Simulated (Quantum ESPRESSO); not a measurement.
Records of electronic-structure calculations.

## KCl (Sylvite): modes at Γ and the response to a field

The structure is cubic, space group Fm-3m (No. 225). Conventional cell: a = 6.075 Å, b = 6.075 Å, c = 6.075 Å, α = 90.00°, β = 90.00°, γ = 90.00°. K has 6 Cl at 3.04 Å nearest. Nearest to Cl lie 6 K at 3.04 Å. Farther neighbours and most contacts between anions are not listed.

```xyz
2
Lattice="-3.0375 0.0000 3.0375 0.0000 3.0375 3.0375 -3.0375 3.0375 0.0000" Properties=species:S:1:pos:R:3 pbc="T T T"
K     0.0000    0.0000    0.0000
Cl   -3.0375    3.0375    3.0375
```

* method: DFT LDA, scalar-relativistic, plane waves, PseudoDojo norm-conserving pseudopotentials
* program: Quantum ESPRESSO 7.5
* settings of one run: cutoff 79 Ry, 8×8×8 k-mesh, fixed occupations, response threshold 1.00e-18, field response on, q point (0, 0, 0)
* notes: These are harmonic frequencies at zero temperature: anharmonic shifts and linewidths and thermal expansion are left out.
* space group after relaxation: Fm-3m
* volume per atom: 28.0 Å³
* gap on the k-mesh: 5.12 eV
* highest optical zone-centre mode (no LO-TO term): 161.5 cm⁻¹
* highest mode moved by the LO-TO term: 221.9 cm⁻¹
* mean high-frequency dielectric constant: 2.51
* largest Born charge in size (third of the trace): 1.11 e
* mean static dielectric constant: 4.74
* imaginary optical modes at the zone centre (no q mesh in this session): none

At the LDA level the optical modes of KCl (Sylvite) at the zone centre (no LO-TO term) lie at 162 cm⁻¹. Along the directions run, the highest mode that the macroscopic field moves lies at 222 cm⁻¹.

Wall times in the study that this comes from, which may hold more runs than are used here (LDA, KCl, 2 atoms), on shared hosts:

| program | run | k-mesh | cutoff | hardware | runs | wall time |
| --- | --- | --- | --- | --- | --- | --- |
| Quantum ESPRESSO's pw.x | SCF | 6×6×6 | 79 Ry | 4 MPI ranks of Arm Neoverse N1 | 1 | 7.5 s |
| Quantum ESPRESSO's pw.x | cell relaxation | 6×6×6 | 95 Ry | 4 MPI ranks of Arm Neoverse N1 | 1 | 1.8 min |
| Quantum ESPRESSO's pw.x | SCF | 8×8×8 | 79 Ry | 4 MPI ranks of Arm Neoverse N1 | 5 | 15 to 17 s each |
| Quantum ESPRESSO's ph.x | phonons by linear response | 8×8×8 | 79 Ry | 4 MPI ranks of Arm Neoverse N1 | 5 | 4.2 to 5 min each |
| Quantum ESPRESSO's dynmat.x | zone-centre modes, IR and Raman | 8×8×8 | 79 Ry | 1 thread of Arm Neoverse N1 | 2 | 0.48 to 0.49 s each |

Each time is that of one step. Some steps read the files of earlier runs, which need not all be listed here.

[Host names and launcher messages were left out of these logs when they were recorded.]

[Logs are printed without paths, hosts, clocks, repeated set-up lines and the standing remarks that a program may print on its own settings, such as how far it seeks lower states.]

[Hosts, paths, dates, database ids (printed as entryN), source tags and the programs' standing remarks are cut or masked in the printed files.]
